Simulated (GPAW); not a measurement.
# A GW chain in GPAW: MgCdTe2 (P-4m2)

Wanted: ground state, empty states, screening and self-energy for MgCdTe2 (P-4m2).

Calculated with GPAW 26.7.0; LDA and many-body steps on it, plane waves.

This is a report of a sequence of runs, with most program output left out.

### Step 1. Set-up

It takes space group P-4m2 (No. 115, tetragonal). Conventional cell: a = 4.614 Å, b = 4.614 Å, c = 6.490 Å, α = 90.00°, β = 90.00°, γ = 90.00°. Nearest to Mg lie 4 Te at 2.80 Å. Cd has 4 Te at 2.84 Å nearest. Nearest to Te lie 2 Mg at 2.80 Å and 2 Cd at 2.84 Å. Farther neighbours and most contacts between anions are not listed.

Structure file:

```
Mg Cd Te
1.0
     4.61362    0.00000    0.00000
     0.00000    4.61362    0.00000
     0.00000    0.00000    6.49047
Mg Cd Te
1 1 2
Direct
  0.50000 0.50000 0.50000
  0.00000 0.00000 0.00000
  0.00000 0.50000 0.25545
  0.50000 0.00000 0.74455
```

The cell and positions are those that the Materials Project relaxed with its own functionals (PBE, PBE+U or r2SCAN), kept fixed. Spin-orbit coupling is left out unless a step names it.

### Step 2. Ground state

This step: GPAW 26.7.0; DFT, LDA, plane waves, PAW.

The ground-state density comes first.

The input, run.py:

```python
import json
import numpy as np
from gpaw.mpi import world
from ase import Atoms
from gpaw import GPAW, PW, FermiDirac

atoms = Atoms(['Mg', 'Cd', 'Te', 'Te'],
    cell=[[4.6136162000, 0.0000000000, 0.0000000000],
      [0.0000000000, 4.6136162000, 0.0000000000],
      [0.0000000000, 0.0000000000, 6.4904664300]],
    scaled_positions=[[0.5000000000, 0.5000000000, 0.5000000000],
      [0.0000000000, 0.0000000000, 0.0000000000],
      [0.0000000000, 0.5000000000, 0.2554496500],
      [0.5000000000, 0.0000000000, 0.7445503500]],
    pbc=(True, True, True))
calc = GPAW(mode=PW(450),
    xc='LDA',
    kpts={'size': (6, 6, 4), 'gamma': True},
    occupations=FermiDirac(0.001),
    nbands=-8,
    convergence={'density': 1e-6, 'bands': -3},
    maxiter=100,
    txt='gs.txt')
atoms.calc = calc
res = {'energy': atoms.get_potential_energy()}
kpts = calc.get_ibz_k_points()
res['kpts'] = kpts
res['eigenvalues'] = [calc.get_eigenvalues(kpt=k) for k in range(len(kpts))]
res['n_electrons'] = calc.get_number_of_electrons()
calc.write('gs.gpw')

if world.rank == 0:
    with open('result.json', 'w') as f:
        json.dump(res, f, default=lambda x: x.tolist())
```

Started as:

```bash
mpirun -n 4 gpaw python run.py
```

It took 9.7 s on 4 MPI ranks of Arm Neoverse V2, shared host; peak memory 0.75 GiB; 39 s of CPU time.

This step gave:

```yaml
total_energy: -13.66 eV
gap: 1.224 eV
k_of_the_valence_top: 0, 0, 0
k_of_the_conduction_bottom: 0, 0, 0
least_direct_gap: 1.224 eV
```

The gap is direct, at Γ.

### Step 3. Empty states on the mesh, 2×2×2 mesh, 474 bands

The sums over transitions need many empty states on a uniform mesh; this step solves for them.

The input, run.py:

```python
import json
import numpy as np
from gpaw.mpi import world
from gpaw import GPAW

calc = GPAW('gs.gpw').fixed_density(kpts={'size': (2, 2, 2), 'gamma': True},
    parallel={'domain': 1, 'band': 1},
    txt='nscf.txt')
calc.diagonalize_full_hamiltonian(nbands=474)
calc.write('full.gpw', mode='all')
res = {}
kpts = calc.get_ibz_k_points()
res['kpts'] = kpts
res['eigenvalues'] = [calc.get_eigenvalues(kpt=k) for k in range(len(kpts))]
res['n_electrons'] = calc.get_number_of_electrons()

if world.rank == 0:
    with open('result.json', 'w') as f:
        json.dump(res, f, default=lambda x: x.tolist())
```

Started as:

```bash
mpirun -n 4 gpaw python run.py
```

Run time: 47 s. Hardware: 4 MPI ranks; peak memory 3 GiB.

This step gave:

```yaml
gap: 1.224 eV
k_of_the_valence_top: 0, 0, 0
k_of_the_conduction_bottom: 0, 0, 0
least_direct_gap: 1.224 eV
k_points_computed: 6
lowest_point_of_the_top_converged_band_above_the_valence_top: 120.5573 eV
```

On this mesh the gap is 1.224 eV.

### Step 4. Screening and self-energy, 2×2×2 mesh, 216 bands, screening to 78 eV

Now the one-shot GW correction: screening in the RPA, then the self-energy of the levels asked for.

This step: G0W0 on LDA, plane waves, PAW.

The input, run.py:

```python
import json
import numpy as np
from gpaw.mpi import world
from gpaw.response.g0w0 import G0W0

gw = G0W0('full.gpw',
    filename='gw',
    kpts=[0],
    bands=(15, 19),
    ecut=78,
    nbands=216,
    integrate_gamma='WS',
    ppa=True)
gw.calculate()
res = {mode: {k: v for k, v in r.items() if k != 'sigma_eskwn'}
       for mode, r in gw.all_results.items()}

if world.rank == 0:
    with open('result.json', 'w') as f:
        json.dump(res, f, default=lambda x: x.tolist())
```

Started as:

```bash
mpirun -n 4 gpaw python run.py
```

It took 20 s on 4 MPI ranks; peak memory 1.6 GiB; 79 s of CPU time.

Numbers from this step:

```yaml
g0w0_gap_on_the_points_computed: 2.276 eV
least_direct_g0w0_gap_on_the_computed_points: 2.276 eV
z_at_the_valence_top: 0.7817
z_at_the_conduction_bottom: 0.7977
starting_gap_on_the_mesh: 1.224 eV
k_of_the_valence_top: 0, 0, 0
k_of_the_conduction_bottom: 0, 0, 0
```

The gap on the mesh goes from 1.22 eV to 2.28 eV, a correction of +1.05 eV.

Limits: finite bands, cutoff and mesh; no spin-orbit coupling; coarse k mesh. v1 is the top filled band, c1 the lowest empty one. Levels before and after the correction, in eV, zero at the valence-band top of each column:

|  | conduction bottom | valence top |
| --- | --- | --- |
| Kohn-Sham | 1.22 | 0.00 |
| G0W0 | 2.28 | 0.00 |

|  | level | energy (eV) |
| --- | --- | --- |
| Kohn-Sham | Γ v2-v1 | 0.000 |
| Kohn-Sham | Γ c1 | 1.224 |
| Kohn-Sham | Γ c2 | 2.690 |
| G0W0 | Γ v2-v1 | 0.000 |
| G0W0 | Γ c1 | 2.276 |
| G0W0 | Γ c2 | 3.286 |

### Step 5. Where the time went

Times are wall times on 4 MPI ranks of Arm Neoverse V2, shared host, good to a factor of about two.

| step | time | share | memory (GiB) |
| --- | --- | --- | --- |
| ground state | 9.7 s | 13 % | 0.75 |
| empty states on the mesh | 47 s | 62 % | 3.0 |
| screening and self-energy | 20 s | 26 % | 1.6 |

### Step 6. What came out

```json
{
  "LDA gap": "1.22 eV, direct",
  "G0W0 gap on the mesh": "2.28 eV",
  "GW settings": "2×2×2 mesh, 216 bands, screening to 78 eV, Godby-Needs plasmon pole",
  "known limits": "not at the basis limit; no spin-orbit coupling; coarse k mesh"
}
```

What this shows: G0W0 moves the gap on the mesh from 1.22 eV to 2.28 eV (+1.05 eV), with Z of 0.78 and 0.80 at the edges. Only 1 of the mesh's irreducible points was corrected, so a valley elsewhere could overtake. The dearest step here is «empty states on the mesh». Bands and cutoff are finite, so the gap is not at the basis limit. The miss can reach some tenths of an eV and take either sign; the mesh is an error of its own. These stock PAW sets were not made for GW; the filled d or f shell of Te lies in the frozen core, which bears on start and correction. In the G0W0 run levels were corrected at 1 k point alone, so a gap called «on the mesh» is the least over those, and an edge elsewhere would be missed. The 2×2×2 mesh is coarse for this cell, which bears on the long-range parts of exchange and screening. The many-body steps are scalar-relativistic: spin-orbit coupling is not in them.

[Paths, hosts, dates, memory and timing lines, banners, echoed tables and standing remarks are left out of the program output.]

[Logs are printed without paths, hosts, clocks, repeated set-up lines and the standing remarks that a program may print on its own settings, such as how far it seeks lower states.]

[Runs of the session that timed out or met a known fault of the program may be left out.]

[Hosts, paths, dates, database ids (printed as entryN), source tags and the programs' standing remarks are cut or masked in the printed files.]
